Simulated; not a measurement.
Related calculations, starting from GaP (F-43m).

```xyz
2
Lattice="0.0000 2.7252 2.7252 2.7252 0.0000 2.7252 2.7252 2.7252 0.0000" Properties=species:S:1:pos:R:3 pbc="T T T"
Ga    0.0000    0.0000    0.0000
P     1.3626    1.3626    1.3626
```

The cell and positions come from the Crystallography Open Database and are kept as given unless a step says otherwise.

Gaps on one mesh (6×6×6 mesh, 168 empty bands, screening to 150 eV, PAW set soft_1 files) as the start is changed. Program: an electronic-structure code.

```csv
run,exact-exchange fraction,start gap (eV),G0W0 gap (eV)
PBE,0,1.651,2.160
PBE with 15 % exact exchange,0.15,2.423,2.442
PBE with 35 % exact exchange,0.35,3.503,2.799
PBE with 50 % exact exchange,0.5,4.344,3.054
PBE with 75 % exact exchange,0.75,5.797,3.456
```

**Question.** Fit the last column against the exact-exchange fraction by a straight line and predict the withheld run, PBE with 20 % exact exchange (exact-exchange fraction = 0.2). How good is the prediction?

Least squares: the means are x = 0.35 and y = 2.782 eV; Σ(x − x̄)(y − ȳ) = 0.5963 and Σ(x − x̄)² = 0.345, so the slope is 1.728.

G0W0: 2.177 +1.7285 x eV, with an r.m.s. residual of 0.015 eV. It predicts 2.523 eV; the run gave 2.533 eV, a miss of +0.010 eV, 1 % of the range of the series. The prediction is good.

The start's gap rises by 5.53 eV per unit and the G0W0 gap by 1.73 eV, 31 % of it: G0W0 removes part of the dependence on its start, not all.

Limits: not at the basis limit; no spin-orbit coupling.

Wall times in the study that this comes from, which may hold more runs than are used here (G0W0, GaP, 2 atoms, k-mesh 6×6×6, cutoff 420 eV, 168 empty bands, screening cutoff 150 eV, contour deformation), all on 1 × NVIDIA H100 80GB HBM3 (shared by up to 6 runs) with 3 threads of AMD EPYC 7R13 (Zen 3), shared host:

| level | runs | wall time |
| --- | --- | --- |
| PBE | 1 | 19 s |
| PBEh | 5 | 27 to 32 s each |

[Paths, hosts, dates, memory and timing lines, banners, echoed tables and standing remarks are left out of the program output.]

[Logs are printed without paths, hosts, clocks, repeated set-up lines and the standing remarks that a program may print on its own settings, such as how far it seeks lower states.]

[Runs of the session that timed out or met a known fault of the program may be left out.]

[Cells called generated may have been cut or substituted from an entry of the Crystallography Open Database or the Materials Project.]

[Hosts, paths, dates, database ids (printed as entryN), source tags and the programs' standing remarks are cut or masked in the printed files.]
